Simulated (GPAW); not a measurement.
Consider MgSe (P6_3mc).

```xyz
4
Lattice="4.2215 0.0000 0.0000 -2.1107 3.6559 0.0000 0.0000 0.0000 6.8167" Properties=species:S:1:pos:R:3 pbc="T T T"
Se    0.0000    2.4373    2.5678
Se    2.1107    1.2186    5.9761
Mg    0.0000    2.4373    6.8052
Mg    2.1107    1.2186    3.3969
```

Absorber: atom 3, with 4 Se at 2.57 Å (tetrahedral, site symmetry 3m). Method: GPAW, LDA, full core hole (charged cell), 12-atom cell with 7.3 Å between holes, 3×3×3 k points, dipole transitions, Gaussian full width 0.9 eV up to 4 eV, rising linearly to 3.5 eV at 25 eV.

What does the Mg K edge look like?

Main maxima up to 24 eV above the zero (height): 2.4 eV (2.44), 4.6 eV (2.03), 6.8 eV (1.04), 11.7 eV (1.01) and 16.3 eV (0.84). A K edge sees empty p states on the absorber. The total-energy difference plus the lowest empty eigenvalue puts the zero at 1308.53 eV. One term is added: -12.89 eV, since the hole is spin-paired here and a spin-polarised one costs that much less in the free atom (computed apart). The photon energy is then 1295.64 eV. The tabulated edge of the element is 1303 eV. The functional and the charged cell's background leave an error in such absolute values: in the free atom LDA prices this hole 6.5 eV below PBE (computed apart), and PBE is itself good to a few eV.

The Mg K spectrum (energy from the lowest empty level; intensity scaled to a mean of 1 over the first 20 eV; polarised curves are means over the symmetry-equivalent atoms):

| E (eV) | isotropic | ε ⊥ c | ε ∥ c |
| --- | --- | --- | --- |
| -2.0 | 0.00 | 0.00 | 0.00 |
| -1.5 | 0.00 | 0.00 | 0.00 |
| -1.0 | 0.00 | 0.00 | 0.00 |
| -0.5 | 0.00 | 0.00 | 0.00 |
| 0.0 | 0.00 | 0.00 | 0.00 |
| 0.5 | 0.03 | 0.02 | 0.04 |
| 1.0 | 0.18 | 0.18 | 0.19 |
| 1.5 | 0.87 | 0.90 | 0.81 |
| 2.0 | 2.03 | 2.02 | 2.05 |
| 2.5 | 2.43 | 2.28 | 2.72 |
| 3.0 | 1.92 | 1.82 | 2.10 |
| 3.5 | 1.60 | 1.60 | 1.60 |
| 4.0 | 1.83 | 1.87 | 1.74 |
| 4.5 | 2.02 | 2.20 | 1.66 |
| 5.0 | 1.80 | 2.05 | 1.30 |
| 5.5 | 1.20 | 1.21 | 1.18 |
| 6.0 | 0.95 | 0.83 | 1.19 |
| 6.5 | 1.01 | 0.90 | 1.21 |
| 7.0 | 1.03 | 1.00 | 1.09 |
| 7.5 | 0.98 | 0.98 | 0.99 |
| 8.0 | 0.95 | 0.90 | 1.03 |
| 8.5 | 0.88 | 0.81 | 1.02 |
| 9.0 | 0.86 | 0.81 | 0.95 |
| 9.5 | 0.89 | 0.89 | 0.88 |
| 10.0 | 0.89 | 0.93 | 0.81 |
| 10.5 | 0.89 | 0.94 | 0.78 |
| 11.0 | 0.94 | 1.00 | 0.81 |
| 11.5 | 1.00 | 1.06 | 0.89 |
| 12.0 | 0.99 | 1.02 | 0.92 |
| 12.5 | 0.88 | 0.88 | 0.87 |
| 13.0 | 0.76 | 0.74 | 0.80 |
| 13.5 | 0.69 | 0.65 | 0.78 |
| 14.0 | 0.68 | 0.62 | 0.79 |
| 14.5 | 0.70 | 0.65 | 0.82 |
| 15.0 | 0.75 | 0.71 | 0.84 |
| 15.5 | 0.80 | 0.78 | 0.85 |
| 16.0 | 0.83 | 0.83 | 0.84 |
| 16.5 | 0.83 | 0.85 | 0.80 |
| 17.0 | 0.81 | 0.84 | 0.76 |
| 17.5 | 0.78 | 0.82 | 0.71 |
| 18.0 | 0.75 | 0.79 | 0.67 |
| 18.5 | 0.72 | 0.76 | 0.62 |
| 19.0 | 0.69 | 0.74 | 0.60 |
| 19.5 | 0.67 | 0.71 | 0.59 |
| 20.0 | 0.65 | 0.68 | 0.61 |
| 20.5 | 0.65 | 0.65 | 0.64 |
| 21.0 | 0.65 | 0.63 | 0.68 |
| 21.5 | 0.65 | 0.62 | 0.71 |
| 22.0 | 0.65 | 0.61 | 0.74 |
| 22.5 | 0.65 | 0.61 | 0.74 |
| 23.0 | 0.64 | 0.60 | 0.71 |
| 23.5 | 0.62 | 0.59 | 0.67 |
| 24.0 | 0.60 | 0.58 | 0.63 |
| 24.5 | 0.57 | 0.57 | 0.59 |
| 25.0 | 0.56 | 0.56 | 0.56 |
| 25.5 | 0.55 | 0.55 | 0.55 |
| 26.0 | 0.55 | 0.55 | 0.55 |
| 26.5 | 0.56 | 0.56 | 0.56 |
| 27.0 | 0.58 | 0.58 | 0.58 |
| 27.5 | 0.60 | 0.60 | 0.60 |
| 28.0 | 0.63 | 0.64 | 0.60 |
| 28.5 | 0.65 | 0.67 | 0.60 |
| 29.0 | 0.66 | 0.70 | 0.59 |
| 29.5 | 0.67 | 0.72 | 0.58 |
| 30.0 | 0.66 | 0.71 | 0.56 |
| 30.5 | 0.65 | 0.69 | 0.56 |
| 31.0 | 0.63 | 0.65 | 0.57 |
| 31.5 | 0.61 | 0.62 | 0.60 |
| 32.0 | 0.61 | 0.59 | 0.64 |

The mesh is coarse (0.35 Å⁻¹ between points), so small maxima may be mesh ripples. The structure is a computed Materials Project entry and may be a hypothetical form.

Measured cost of the runs behind these results (GPAW, LDA, MgSe, cutoff 430 eV), all on 2 MPI ranks of Arm Neoverse V1, shared host:

| run | atoms | k-mesh | spectrum's k-mesh | empty bands | core hole | wall time |
| --- | --- | --- | --- | --- | --- | --- |
| SCF | 4 | 7×7×4 | – | – | – | 56 s |
| core-level spectrum | 12 | 2×2×2 | 3×3×3 | 190 | FCH | 8.1 min |

[Banner, clock and machine lines of the logs are left out without a mark of their own.]

[Logs are printed without paths, hosts, clocks, repeated set-up lines and the standing remarks that a program may print on its own settings, such as how far it seeks lower states.]

[Hosts, paths, dates, database ids (printed as entryN), source tags and the programs' standing remarks are cut or masked in the printed files.]

[Lists of maxima count a maximum above −3 eV only where it reaches 4 % of the highest in the window and stands out from its surroundings by 2 % of it (1.5 % where it reaches 55 %); shoulders and weaker maxima are passed over, and of the rest the first, up to two pre-edge ones and the few strongest are named.]
